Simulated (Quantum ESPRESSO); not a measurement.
# Grüneisen parameters and expansion of KI (Fm-3m), part 4 of 8

Wanted: mode Grüneisen parameters of KI and a free-energy fit over volumes.

What experiment has found for this phase:
- volume expansion coefficient 113.7 1e-6/K near room temperature (given in “Descriptors for thermal expansion in solids”, 2017, arXiv:1701.03966)

Quantum ESPRESSO 7.5; DFT LDA, scalar-relativistic, plane waves, PseudoDojo norm-conserving pseudopotentials.

So far. Step 3 (Relaxation): After the last step pw.x solved the final cell once more on a basis chosen for it, which moves the energy without moving the atoms. Step 4 (Self-consistent run): On a basis chosen for the relaxed cell the pressure is -0.004 GPa, small enough for phonons.

## Step 5: Born charges and dielectric tensor

In a polar crystal the Born charges and ε∞ give the long-range dipole term that a finite supercell misses.

ph.in

```
phonons
&inputph
   prefix = 'x'
   outdir = './tmp'
   fildyn = 'x.dyn'
   tr2_ph = 1.0d-18
   epsil = .true.
/
0.000000000 0.000000000 0.000000000
```

scf.in

```
&control
   calculation = 'scf'
   prefix = 'x'
   outdir = './tmp'
   pseudo_dir = './pseudo'
   tprnfor = .true.
   tstress = .true.
/
&system
   ibrav = 0
   nat = 2
   ntyp = 2
   ecutwfc = 72.0
   occupations = 'fixed'
   nbnd = 10
/
&electrons
   conv_thr = 1.0d-12
   mixing_beta = 0.7
   electron_maxstep = 100
/
ATOMIC_SPECIES
 K      39.0983  K.upf
 I     126.9045  I.upf
CELL_PARAMETERS angstrom
     0.000000000    3.408564630    3.408564630
     3.408564630    0.000000000    3.408564630
     3.408564630    3.408564630    0.000000000
ATOMIC_POSITIONS crystal
 K      0.000000000   0.000000000   0.000000000
 I      0.500000000   0.500000000   0.500000000
K_POINTS automatic
 6 6 6 0 0 0
```

Started as:

```
> OMP_NUM_THREADS=1 mpirun -n 8 ph.x -nk 8 -in ph.in > ph.out
```

Output:

```text
[banner, memory and clock lines left out]
Program PHONON v.7.5

     ./tmp/x.save/

     IMPORTANT: XC functional enforced from input :
     Exchange-correlation= PW
                           (   1   4   0   0   0   0   0)
     Any further DFT definition will be discarded
     Please, verify this is what you really want

     G-vector sticks info

     Reading collected, re-writing distributed wavefunctions in ./tmp/

     Number and degeneracy of irreps per q-point
       N         xq(1)         xq(2)         xq(3)   N irreps
       1   0.000000000   0.000000000   0.000000000       2
        3   3

     Calculation of q =    0.0000000   0.0000000   0.0000000

     phonons

     bravais-lattice index     =            0
     lattice parameter (alat)  =       9.1093  a.u.
     unit-cell volume          =     534.4920 (a.u.)^3
     number of atoms/cell      =            2
     number of atomic types    =            2
     kinetic-energy cut-off    =      72.0000  Ry
     charge density cut-off    =     288.0000  Ry
     convergence threshold     =      1.0E-18
     beta                      =       0.7000
     number of iterations used =            4
     Exchange-correlation= PW
                           (   1   4   0   0   0   0   0)

     celldm(1)=    9.10931  celldm(2)=    0.00000  celldm(3)=    0.00000
     celldm(4)=    0.00000  celldm(5)=    0.00000  celldm(6)=    0.00000

     crystal axes: (cart. coord. in units of alat)
               a(1) = (  0.0000  0.7071  0.7071 )
               a(2) = (  0.7071  0.0000  0.7071 )
               a(3) = (  0.7071  0.7071  0.0000 )

     reciprocal axes: (cart. coord. in units 2 pi/alat)
               b(1) = ( -0.7071  0.7071  0.7071 )
               b(2) = (  0.7071 -0.7071  0.7071 )
               b(3) = (  0.7071  0.7071 -0.7071 )

     Atoms inside the unit cell:

     Cartesian axes

     site n.  atom      mass           positions (alat units)
        1  K      39.0983   tau(    1) = (    0.00000    0.00000    0.00000  )
        2  I     126.9045   tau(    2) = (    0.70711    0.70711    0.70711  )

     Computing dynamical matrix for
                    q = (   0.0000000   0.0000000   0.0000000 )

     49 Sym.Ops. (with q -> -q+G )

     G cutoff =  605.3458  (  44039 G-vectors)     FFT grid: ( 50, 50, 50)
     number of k points=    16
                       cart. coord. in units 2pi/alat
        k(    1) = (   0.0000000   0.0000000   0.0000000), wk =   0.0092593
        k(    2) = (   0.1178511   0.1178511  -0.1178511), wk =   0.0740741
        k(    3) = (   0.2357023   0.2357023  -0.2357023), wk =   0.0740741
        k(    4) = (  -0.3535534  -0.3535534   0.3535534), wk =   0.0370370
        k(    5) = (   0.2357023   0.0000000  -0.0000000), wk =   0.0555556
        k(    6) = (   0.3535534   0.1178511  -0.1178511), wk =   0.2222222
        k(    7) = (  -0.2357023  -0.4714045   0.4714045), wk =   0.2222222
        k(    8) = (  -0.1178511  -0.3535534   0.3535534), wk =   0.2222222
        k(    9) = (   0.0000000  -0.2357023   0.2357023), wk =   0.1111111
        k(   10) = (   0.4714045   0.0000000  -0.0000000), wk =   0.0555556
        k(   11) = (  -0.1178511  -0.5892557   0.5892557), wk =   0.2222222
        k(   12) = (  -0.0000000  -0.4714045   0.4714045), wk =   0.1111111
        k(   13) = (  -0.7071068   0.0000000   0.0000000), wk =   0.0277778
        k(   14) = (  -0.2357023  -0.4714045   0.7071068), wk =   0.2222222
        k(   15) = (  -0.1178511  -0.3535534   0.5892557), wk =   0.2222222
        k(   16) = (  -0.7071068   0.2357023   0.0000000), wk =   0.1111111

     PseudoPot. # 1 for K  read from file:
     ./pseudo/K.upf
     Pseudo is Norm-conserving + core correction, Zval =  9.0
     Using radial grid of 2170 points,  6 beta functions with:
                l(1) =   0
                l(2) =   0
                l(3) =   1
                l(4) =   1
                l(5) =   2
                l(6) =   2

     PseudoPot. # 2 for I  read from file:
     ./pseudo/I.upf
     Pseudo is Norm-conserving + core correction, Zval =  7.0
     Using radial grid of 1182 points,  6 beta functions with:
                l(1) =   0
                l(2) =   0
                l(3) =   1
                l(4) =   1
                l(5) =   2
                l(6) =   2

     Mode symmetry, O_h (m-3m)  point group:

     Electric field:
     Dielectric constant
     Born effective charges as d Force / d E

     Atomic displacements:
     There are    2 irreducible representations

     Representation     1      3 modes -  To be done

     Representation     2      3 modes -  To be done

     Alpha used in Ewald sum =   2.8000

     Electric Fields Calculation

      thresh= 1.000E-02 alpha_mix =  0.700 |ddv_scf|^2 =  1.435E-07

      thresh= 3.788E-05 alpha_mix =  0.700 |ddv_scf|^2 =  1.630E-08

      thresh= 1.277E-05 alpha_mix =  0.700 |ddv_scf|^2 =  8.026E-11

      thresh= 8.959E-07 alpha_mix =  0.700 |ddv_scf|^2 =  1.275E-11

      thresh= 3.571E-07 alpha_mix =  0.700 |ddv_scf|^2 =  1.185E-13

      thresh= 3.442E-08 alpha_mix =  0.700 |ddv_scf|^2 =  1.713E-16

      thresh= 1.309E-09 alpha_mix =  0.700 |ddv_scf|^2 =  9.033E-18

      thresh= 3.006E-10 alpha_mix =  0.700 |ddv_scf|^2 =  6.223E-20

     End of electric fields calculation

          Dielectric constant in cartesian axis

          (       3.133746879       0.000000000       0.000000000 )
          (       0.000000000       3.133746879       0.000000000 )
          (       0.000000000       0.000000000       3.133746879 )

          Effective charges (d Force / dE) in cartesian axis without acoustic sum rule applied (asr)

           atom    1  K     Mean Z*:        1.10580
      Ex  (        1.10580       -0.00000        0.00000 )
      Ey  (        0.00000        1.10580       -0.00000 )
      Ez  (        0.00000       -0.00000        1.10580 )
           atom    2  I     Mean Z*:       -1.10983
      Ex  (       -1.10983        0.00000        0.00000 )
      Ey  (        0.00000       -1.10983       -0.00000 )
      Ez  (       -0.00000       -0.00000       -1.10983 )

          Effective charges Sum: Mean:       -0.00403
             -0.00403        0.00000        0.00000
              0.00000       -0.00403       -0.00000
              0.00000       -0.00000       -0.00403

          Effective charges (d Force / dE) in cartesian axis with asr applied:
           atom    1  K     Mean Z*:        1.10781
      E*x (        1.10781       -0.00000        0.00000 )
      E*y (       -0.00000        1.10781       -0.00000 )
      E*z (        0.00000        0.00000        1.10781 )
           atom    2  I     Mean Z*:       -1.10781
      E*x (       -1.10781        0.00000       -0.00000 )
      E*y (        0.00000       -1.10781        0.00000 )
      E*z (       -0.00000       -0.00000       -1.10781 )

     Representation #   1 modes #   1   2   3

     Self-consistent Calculation

      thresh= 1.000E-02 alpha_mix =  0.700 |ddv_scf|^2 =  4.732E-08

      thresh= 2.175E-05 alpha_mix =  0.700 |ddv_scf|^2 =  6.276E-09

      thresh= 7.922E-06 alpha_mix =  0.700 |ddv_scf|^2 =  6.517E-11

      thresh= 8.073E-07 alpha_mix =  0.700 |ddv_scf|^2 =  4.488E-12

      thresh= 2.118E-07 alpha_mix =  0.700 |ddv_scf|^2 =  3.029E-14

      thresh= 1.741E-08 alpha_mix =  0.700 |ddv_scf|^2 =  2.207E-16

      thresh= 1.486E-09 alpha_mix =  0.700 |ddv_scf|^2 =  1.513E-17

      thresh= 3.890E-10 alpha_mix =  0.700 |ddv_scf|^2 =  2.760E-20

     End of self-consistent calculation

     Convergence has been achieved

     Representation #   2 modes #   4   5   6

     Self-consistent Calculation

      thresh= 1.000E-02 alpha_mix =  0.700 |ddv_scf|^2 =  3.427E-07

      thresh= 5.854E-05 alpha_mix =  0.700 |ddv_scf|^2 =  6.559E-08

      thresh= 2.561E-05 alpha_mix =  0.700 |ddv_scf|^2 =  4.434E-10

      thresh= 2.106E-06 alpha_mix =  0.700 |ddv_scf|^2 =  1.261E-11

      thresh= 3.551E-07 alpha_mix =  0.700 |ddv_scf|^2 =  2.848E-13

      thresh= 5.337E-08 alpha_mix =  0.700 |ddv_scf|^2 =  7.576E-16

      thresh= 2.753E-09 alpha_mix =  0.700 |ddv_scf|^2 =  2.150E-17

      thresh= 4.637E-10 alpha_mix =  0.700 |ddv_scf|^2 =  1.706E-20

     End of self-consistent calculation

     Convergence has been achieved

     Number of q in the star =    1
     List of q in the star:
          1   0.000000000   0.000000000   0.000000000

          Dielectric constant in cartesian axis

          (       3.133746879       0.000000000       0.000000000 )
          (       0.000000000       3.133746879       0.000000000 )
          (       0.000000000       0.000000000       3.133746879 )

          Effective charges (d Force / dE) in cartesian axis without acoustic sum rule applied (asr)

           atom    1  K     Mean Z*:        1.10580
      Ex  (        1.10580       -0.00000        0.00000 )
      Ey  (        0.00000        1.10580       -0.00000 )
      Ez  (        0.00000       -0.00000        1.10580 )
           atom    2  I     Mean Z*:       -1.10983
      Ex  (       -1.10983        0.00000        0.00000 )
      Ey  (        0.00000       -1.10983       -0.00000 )
      Ez  (       -0.00000       -0.00000       -1.10983 )

          Effective charges Sum: Mean:       -0.00403
             -0.00403        0.00000        0.00000
              0.00000       -0.00403       -0.00000
              0.00000       -0.00000       -0.00403

          Effective charges (d Force / dE) in cartesian axis with asr applied:
           atom    1  K     Mean Z*:        1.10781
      E*x (        1.10781       -0.00000        0.00000 )
      E*y (       -0.00000        1.10781       -0.00000 )
      E*z (        0.00000        0.00000        1.10781 )
           atom    2  I     Mean Z*:       -1.10781
      E*x (       -1.10781        0.00000       -0.00000 )
      E*y (        0.00000       -1.10781        0.00000 )
      E*z (       -0.00000       -0.00000       -1.10781 )

     Diagonalizing the dynamical matrix

     q = (    0.000000000   0.000000000   0.000000000 )

 **************************************************************************
     freq (    1) =       0.007216 [THz] =       0.240694 [cm-1]
     freq (    2) =       0.007216 [THz] =       0.240694 [cm-1]
     freq (    3) =       0.007216 [THz] =       0.240694 [cm-1]
     freq (    4) =       3.440917 [THz] =     114.776632 [cm-1]
     freq (    5) =       3.440917 [THz] =     114.776632 [cm-1]
     freq (    6) =       3.440917 [THz] =     114.776632 [cm-1]
 **************************************************************************

     Mode symmetry, O_h (m-3m)  point group:

     freq (   1-   3) =          0.2  [cm-1]   --> T_1u G_15  G_4- I
     freq (   4-   6) =        114.8  [cm-1]   --> T_1u G_15  G_4- I
```

Run time: 64 s. Hardware: 8 MPI ranks of Arm Neoverse V1, shared host; 8.4 min of CPU time.

Numbers from this step:

```
Γ frequencies : 0.24, 0.24, 0.24, 114.8, 114.8, 114.8 cm⁻¹ (negative: imaginary)
Γ symmetry    : T_1u G_15 G_4- I, T_1u G_15 G_4- I, T_1u G_15 G_4- I, T_1u G_15 G_4- I, T_1u G_15 G_4- I, T_1u G_15 G_4- I
```

ε∞:

```
3.13 0.00 0.00
0.00 3.13 0.00
0.00 0.00 3.13
```

Born charge (rows field, columns displacement), before the sum rule (e), principal values of the symmetric part by kind of site:

| atom | atoms with these values | low | middle | high | mean |
| --- | --- | --- | --- | --- | --- |
| K1 | 1 | 1.11 | 1.11 | 1.11 | 1.11 |
| I2 | 1 | -1.11 | -1.11 | -1.11 | -1.11 |

In full for I2:

```
-1.11  0.00  0.00
 0.00 -1.11  0.00
 0.00  0.00 -1.11
```

The Born charges sum to zero within 0.0040 e; the rest is removed before use. Acoustic frequencies in this log differ from zero by the error of the sum rule, which ph.x does not impose.

(Continued in part 5 of 8.)

[Logs are printed without paths, hosts, clocks, repeated set-up lines and the standing remarks that a program may print on its own settings, such as how far it seeks lower states.]

[Hosts, paths, dates, database ids (printed as entryN), source tags and the programs' standing remarks are cut or masked in the printed files.]

[A step with changed settings may run another functional than the one named; its input shows which.]

[Pressures of single members of a volume series are the stress at the run's cutoff; with an incomplete basis they can lie off −dE/dV of the same runs, and they are not shown converged.]
